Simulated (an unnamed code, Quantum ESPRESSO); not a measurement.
# ScS (Fm-3m): electron–phonon coupling with Quantum ESPRESSO, part 4 of 5

Each step names its level of theory.

So far, highest frequency, solved or plainly interpolated (cm⁻¹): step 4 (phonons and couplings with ph.x: Fermi–Dirac smearing of 0.1 eV) 337; step 5 (deformation potentials: PseudoDojo files, cutoff 1061.24 eV, Fermi–Dirac …, PBEsol PseudoDojo norm-conserving) 338. The relaxed cell has a = 5.146 Å (conventional setting).

### 6. Ground state with pw.x

ph.x needs a tightly converged ground state on the same k mesh; the cell is that of the step before.

This step: DFT PBEsol, scalar-relativistic, plane waves, PseudoDojo norm-conserving pseudopotentials (Quantum ESPRESSO 7.5).

Input file pw.in:

```
&CONTROL
  calculation = 'scf'
  prefix      = 'x'
  outdir      = './tmp'
  pseudo_dir  = './pseudo'
  tprnfor     = .true.
  tstress     = .true.
/
&SYSTEM
  ibrav       = 0
  nat         = 2
  ntyp        = 2
  ecutwfc     = 78.0
  ecutrho     = 312.0
  occupations = 'smearing'
  smearing    = 'fd'
  degauss     = 0.00734986
  nbnd        = 18
/
&ELECTRONS
  conv_thr    = 1.0d-11
  mixing_beta = 0.5
/
ATOMIC_SPECIES
 Sc     44.9559  Sc.upf
 S      32.0600  S.upf
CELL_PARAMETERS angstrom
     0.000000000    2.573182206    2.573182206
     2.573182206    0.000000000    2.573182206
     2.573182206    2.573182206    0.000000000
ATOMIC_POSITIONS crystal
 Sc     0.500000000   0.500000000   0.500000000
 S      0.000000000   0.000000000   0.000000000
K_POINTS automatic
 8 8 8 0 0 0
```

Launch:

```sh
$ OMP_NUM_THREADS=1 mpirun -n 4 pw.x -nk 4 -in pw.in > pw.x.log
```

Output:

```text
[banner, memory and clock lines left out]
Program PWSCF v.7.5

     Message from routine setup:
     using ibrav=0 with symmetry is DISCOURAGED, use correct ibrav instead

     G-vector sticks info

     bravais-lattice index     =            0
     lattice parameter (alat)  =       6.8768  a.u.
     unit-cell volume          =     229.9525 (a.u.)^3
     number of atoms/cell      =            2
     number of atomic types    =            2
     number of electrons       =        17.00
     number of Kohn-Sham states=           18
     kinetic-energy cutoff     =      78.0000  Ry
     charge density cutoff     =     312.0000  Ry
     scf convergence threshold =      1.0E-11
     mixing beta               =       0.5000
     number of iterations used =            8  plain     mixing
     Exchange-correlation= PBESOL
                           (   1   4  10   8   0   0   0)

     celldm(1)=   6.876768  celldm(2)=   0.000000  celldm(3)=   0.000000
     celldm(4)=   0.000000  celldm(5)=   0.000000  celldm(6)=   0.000000

     crystal axes: (cart. coord. in units of alat)
               a(1) = (   0.000000   0.707107   0.707107 )
               a(2) = (   0.707107   0.000000   0.707107 )
               a(3) = (   0.707107   0.707107   0.000000 )

     reciprocal axes: (cart. coord. in units 2 pi/alat)
               b(1) = ( -0.707107  0.707107  0.707107 )
               b(2) = (  0.707107 -0.707107  0.707107 )
               b(3) = (  0.707107  0.707107 -0.707107 )

     PseudoPot. # 1 for Sc read from file:
     ./pseudo/Sc.upf
     Pseudo is Norm-conserving + core correction, Zval = 11.0
     Using radial grid of 1642 points,  6 beta functions with:
                l(1) =   0
                l(2) =   0
                l(3) =   1
                l(4) =   1
                l(5) =   2
                l(6) =   2

     PseudoPot. # 2 for S  read from file:
     ./pseudo/S.upf
     Pseudo is Norm-conserving + core correction, Zval =  6.0
     Using radial grid of 1146 points,  6 beta functions with:
                l(1) =   0
                l(2) =   0
                l(3) =   1
                l(4) =   1
                l(5) =   2
                l(6) =   2

     atomic species   valence    mass     pseudopotential
     Sc               11.00    44.95590     Sc( 1.00)
     S                 6.00    32.06000     S ( 1.00)

     48 Sym. Ops., with inversion, found

   Cartesian axes

     site n.     atom                  positions (alat units)
         1        Sc     tau(   1) = (   0.7071068   0.7071068   0.7071068  )
         2        S      tau(   2) = (   0.0000000   0.0000000   0.0000000  )

     number of k points=    29  Fermi-Dirac smearing, width (Ry)=  0.0073
                       cart. coord. in units 2pi/alat
        k(    1) = (   0.0000000   0.0000000   0.0000000), wk =   0.0039062
        k(    2) = (   0.0883883   0.0883883  -0.0883883), wk =   0.0312500
        k(    3) = (   0.1767767   0.1767767  -0.1767767), wk =   0.0312500
        k(    4) = (   0.2651650   0.2651650  -0.2651650), wk =   0.0312500
        k(    5) = (  -0.3535534  -0.3535534   0.3535534), wk =   0.0156250
        k(    6) = (   0.1767767   0.0000000   0.0000000), wk =   0.0234375
        k(    7) = (   0.2651650   0.0883883  -0.0883883), wk =   0.0937500
        k(    8) = (   0.3535534   0.1767767  -0.1767767), wk =   0.0937500
        k(    9) = (  -0.2651650  -0.4419417   0.4419417), wk =   0.0937500
        k(   10) = (  -0.1767767  -0.3535534   0.3535534), wk =   0.0937500
        k(   11) = (  -0.0883883  -0.2651650   0.2651650), wk =   0.0937500
        k(   12) = (   0.0000000  -0.1767767   0.1767767), wk =   0.0468750
        k(   13) = (   0.3535534   0.0000000   0.0000000), wk =   0.0234375
        k(   14) = (   0.4419417   0.0883883  -0.0883883), wk =   0.0937500
        k(   15) = (  -0.1767767  -0.5303301   0.5303301), wk =   0.0937500
        k(   16) = (  -0.0883883  -0.4419417   0.4419417), wk =   0.0937500
[...]
k(   22) = (   0.3535534   0.1767767   0.0000000), wk =   0.0937500
        k(   23) = (  -0.2651650  -0.4419417   0.6187184), wk =   0.1875000
        k(   24) = (  -0.1767767  -0.3535534   0.5303301), wk =   0.0937500
        k(   25) = (  -0.1767767  -0.5303301   0.7071068), wk =   0.0937500
        k(   26) = (  -0.0883883  -0.4419417   0.6187184), wk =   0.1875000
        k(   27) = (   0.0000000  -0.3535534   0.5303301), wk =   0.0937500
        k(   28) = (  -0.7071068   0.1767767  -0.0000000), wk =   0.0468750
        k(   29) = (  -0.7071068   0.3535534   0.0000000), wk =   0.0234375

     Dense  grid:    21547 G-vectors     FFT dimensions: (  40,  40,  40)

     Initial potential from superposition of free atoms

     starting charge      16.9975, renormalised to      17.0000
     Starting wfcs are   14 randomized atomic wfcs +    4 random wfcs

     Self-consistent Calculation

     iteration #  1     ecut=    78.00 Ry     beta= 0.50
     Davidson diagonalization with overlap
     ethr =  1.00E-02,  avg # of iterations =  5.4

     Threshold (ethr) on eigenvalues was too large:
     Diagonalizing with lowered threshold

     Davidson diagonalization with overlap
     ethr =  2.34E-04,  avg # of iterations =  2.4

     total energy              =    -118.97049957 Ry
     estimated scf accuracy    <       0.03999009 Ry

     iteration #  2     ecut=    78.00 Ry     beta= 0.50
     Davidson diagonalization with overlap
     ethr =  2.35E-04,  avg # of iterations =  2.0

     total energy              =    -118.98078434 Ry
     estimated scf accuracy    <       0.00819201 Ry

     iteration #  3     ecut=    78.00 Ry     beta= 0.50
     Davidson diagonalization with overlap
     ethr =  4.82E-05,  avg # of iterations =  1.5

     total energy              =    -118.98241189 Ry
     estimated scf accuracy    <       0.00057519 Ry

     iteration #  4     ecut=    78.00 Ry     beta= 0.50
     Davidson diagonalization with overlap
     ethr =  3.38E-06,  avg # of iterations =  4.8

     total energy              =    -118.98243938 Ry
     estimated scf accuracy    <       0.00000412 Ry

     iteration #  5     ecut=    78.00 Ry     beta= 0.50
     Davidson diagonalization with overlap
     ethr =  2.42E-08,  avg # of iterations =  2.7

     total energy              =    -118.98244042 Ry
     estimated scf accuracy    <       0.00000038 Ry

     iteration #  6     ecut=    78.00 Ry     beta= 0.50
     Davidson diagonalization with overlap
     ethr =  2.26E-09,  avg # of iterations =  2.0

     total energy              =    -118.98244049 Ry
     estimated scf accuracy    <       0.00000006 Ry

     iteration #  7     ecut=    78.00 Ry     beta= 0.50
     Davidson diagonalization with overlap
     ethr =  3.37E-10,  avg # of iterations =  1.2

     total energy              =    -118.98244048 Ry
     estimated scf accuracy    <       0.00000001 Ry

     iteration #  8     ecut=    78.00 Ry     beta= 0.50
     Davidson diagonalization with overlap
     ethr =  7.88E-11,  avg # of iterations =  2.0

     total energy              =    -118.98244048 Ry
     estimated scf accuracy    <          1.4E-10 Ry

     iteration #  9     ecut=    78.00 Ry     beta= 0.50
     Davidson diagonalization with overlap
     ethr =  8.24E-13,  avg # of iterations =  3.5

     total energy              =    -118.98244048 Ry
     estimated scf accuracy    <          4.4E-11 Ry

     iteration # 10     ecut=    78.00 Ry     beta= 0.50
     Davidson diagonalization with overlap
     ethr =  2.61E-13,  avg # of iterations =  2.0

     End of self-consistent calculation

          k = 0.0000 0.0000 0.0000 (  2685 PWs)   bands (ev):

   -37.4945 -16.1976 -16.1976 -16.1976  -3.0861   9.5881   9.5881   9.5881
    12.1857  12.1857  12.1857  12.7119  12.7119  15.2137  21.1093  22.9456
    22.9456  22.9456

          k = 0.0884 0.0884-0.0884 (  2698 PWs)   bands (ev):

   -37.4917 -16.2299 -16.2004 -16.2004  -2.9052   8.5686   9.0711   9.0711
    12.4572  12.4572  12.4684  13.4339  13.4339  16.0242  20.8857  22.6064
    22.6064  23.2645

          k = 0.1768 0.1768-0.1768 (  2683 PWs)   bands (ev):

   -37.4850 -16.3067 -16.2071 -16.2071  -2.4278   6.8601   8.2617   8.2617
    12.8782  13.0924  13.0924  14.9246  14.9246  17.0988  20.4129  21.3024
    21.3024  24.2922

          k = 0.2652 0.2652-0.2652 (  2674 PWs)   bands (ev):

   -37.4782 -16.3818 -16.2139 -16.2139  -1.8659   5.4716   7.6926   7.6926
    13.5819  13.9095  13.9095  16.2007  16.4232  16.4232  19.5909  19.5909
    21.8907  24.0209

          k =-0.3536-0.3536 0.3536 (  2692 PWs)   bands (ev):

   -37.4754 -16.4124 -16.2167 -16.2167  -1.5944   4.9188   7.4936   7.4936
    14.3600  14.3600  14.6304  14.8367  17.3069  17.3069  18.5462  18.5462
    23.2453  23.9398

          k = 0.1768 0.0000 0.0000 (  2693 PWs)   bands (ev):

   -37.4908 -16.2278 -16.2074 -16.2074  -2.8552   8.1421   9.1685   9.1685
    11.8147  12.8323  12.9847  12.9847  13.7150  16.5188  21.0947  22.2550
    22.2550  23.4045

          k = 0.2652 0.0884-0.0884 (  2675 PWs)   bands (ev):

   -37.4854 -16.2835 -16.2171 -16.2129  -2.5052   7.0459   8.4130   8.6146
    11.9175  13.2115  13.5489  14.0003  14.7543  17.8107  20.5134  21.2136
    21.5187  22.8031

          k = 0.3536 0.1768-0.1768 (  2685 PWs)   bands (ev):

   -37.4786 -16.3542 -16.2239 -16.2227  -2.0051   5.9095   7.6406   7.9810
    12.5353  14.0024  14.1858  15.1487  15.9725  17.5794  19.4537  20.4904
    21.0449  23.6843

          k =-0.2652-0.4419 0.4419 (  2673 PWs)   bands (ev):

[...]
21.7544  24.3110

          k =-0.1768-0.3536 0.3536 (  2668 PWs)   bands (ev):

[...]
21.8362  23.4318

          k =-0.0884-0.2652 0.2652 (  2672 PWs)   bands (ev):

[...]
21.0066  22.9993

          k = 0.0000-0.1768 0.1768 (  2673 PWs)   bands (ev):

[...]
22.7704  22.9863

          k = 0.3536 0.0000 0.0000 (  2682 PWs)   bands (ev):

[...]
21.6234  21.6234

          k = 0.4419 0.0884-0.0884 (  2675 PWs)   bands (ev):

[...]
21.5654  23.1979

          k =-0.1768-0.5303 0.5303 (  2680 PWs)   bands (ev):

[...]
21.4130  25.2095

          k =-0.0884-0.4419 0.4419 (  2675 PWs)   bands (ev):

[...]
21.0879  23.4051

          k = 0.0000-0.3536 0.3536 (  2676 PWs)   bands (ev):

[...]
k = 0.5303-0.0000 0.0000 (  2666 PWs)   bands (ev):

[...]
k =-0.0884-0.6187 0.6187 (  2676 PWs)   bands (ev):

[...]
k = 0.0000-0.5303 0.5303 (  2654 PWs)   bands (ev):

[...]
k =-0.7071 0.0000 0.0000 (  2698 PWs)   bands (ev):

[...]
k = 0.3536 0.1768 0.0000 (  2683 PWs)   bands (ev):

[...]
22.1058  22.4568

          k =-0.2652-0.4419 0.6187 (  2675 PWs)   bands (ev):

[...]
21.7994  23.5329

          k =-0.1768-0.3536 0.5303 (  2660 PWs)   bands (ev):

[...]
21.0348  23.7790

          k =-0.1768-0.5303 0.7071 (  2679 PWs)   bands (ev):

[...]
23.1021  23.5570

          k =-0.0884-0.4419 0.6187 (  2669 PWs)   bands (ev):

   -37.4702 -16.3435 -16.2967 -16.2553  -1.7106   6.2021   6.8912   7.5535
    12.4892  14.1413  14.6863  14.9151  15.2864  18.3189  19.7065  20.4803
    22.2407  23.9552

          k = 0.0000-0.3536 0.5303 (  2679 PWs)   bands (ev):

   -37.4711 -16.3411 -16.3033 -16.2432  -1.6834   6.0332   6.8559   7.4921
    13.4460  13.5777  14.5948  14.7742  15.8172  18.5164  19.8612  19.9050
    21.8262  23.2894

          k =-0.7071 0.1768-0.0000 (  2670 PWs)   bands (ev):

   -37.4693 -16.3518 -16.2796 -16.2692  -1.8008   6.2448   7.5610   7.6366
    11.4329  14.1237  14.6220  14.9252  15.1962  17.1099  20.7473  20.9246
    23.7955  25.0379

          k =-0.7071 0.3536 0.0000 (  2656 PWs)   bands (ev):

   -37.4693 -16.3157 -16.3157 -16.2739  -1.6925   6.7205   6.7205   7.0795
    13.3439  13.3439  14.5099  14.9288  14.9696  19.7229  20.2113  20.2113
    20.7530  24.9876

     the Fermi energy is    12.5212 ev

!    total energy              =    -118.98244048 Ry
     estimated scf accuracy    <          2.6E-13 Ry
     smearing contrib. (-TS)   =      -0.00293175 Ry
     internal energy E=F+TS    =    -118.97950874 Ry

     The total energy is F=E-TS. E is the sum of the following terms:
     one-electron contribution =     -28.99573942 Ry
     hartree contribution      =      21.40804186 Ry
     xc contribution           =     -22.58475583 Ry
     ewald contribution        =     -88.80705534 Ry

     convergence has been achieved in  10 iterations

     Forces acting on atoms (cartesian axes, Ry/au):

     atom    1 type  1   force =     0.00000000   -0.00000000   -0.00000000
     atom    2 type  2   force =    -0.00000000    0.00000000    0.00000000

     Total force =     0.000000     Total SCF correction =     0.000000

     Computing stress (Cartesian axis) and pressure

          total   stress  (Ry/bohr**3)                   (kbar)     P=        1.41
   0.00000958  -0.00000000  -0.00000000            1.41       -0.00       -0.00
  -0.00000000   0.00000958  -0.00000000           -0.00        1.41       -0.00
  -0.00000000  -0.00000000   0.00000958           -0.00       -0.00        1.41

     XML data file, charge density, pseudopotentials, collected wavefunctions
```

Hardware: 4 MPI ranks of Arm Neoverse N1, shared host.

This step gave:

| Quantity | Value |
| --- | --- |
| pressure | 0.141 GPa |

With these potentials, mesh and smearing the cell is at 0.14 GPa.

(Part 4 of 5 ends here.)

[Logs are printed without paths, hosts, clocks, repeated set-up lines and the standing remarks that a program may print on its own settings, such as how far it seeks lower states.]

[Hosts, paths, dates, database ids (printed as entryN), source tags and the programs' standing remarks are cut or masked in the printed files.]
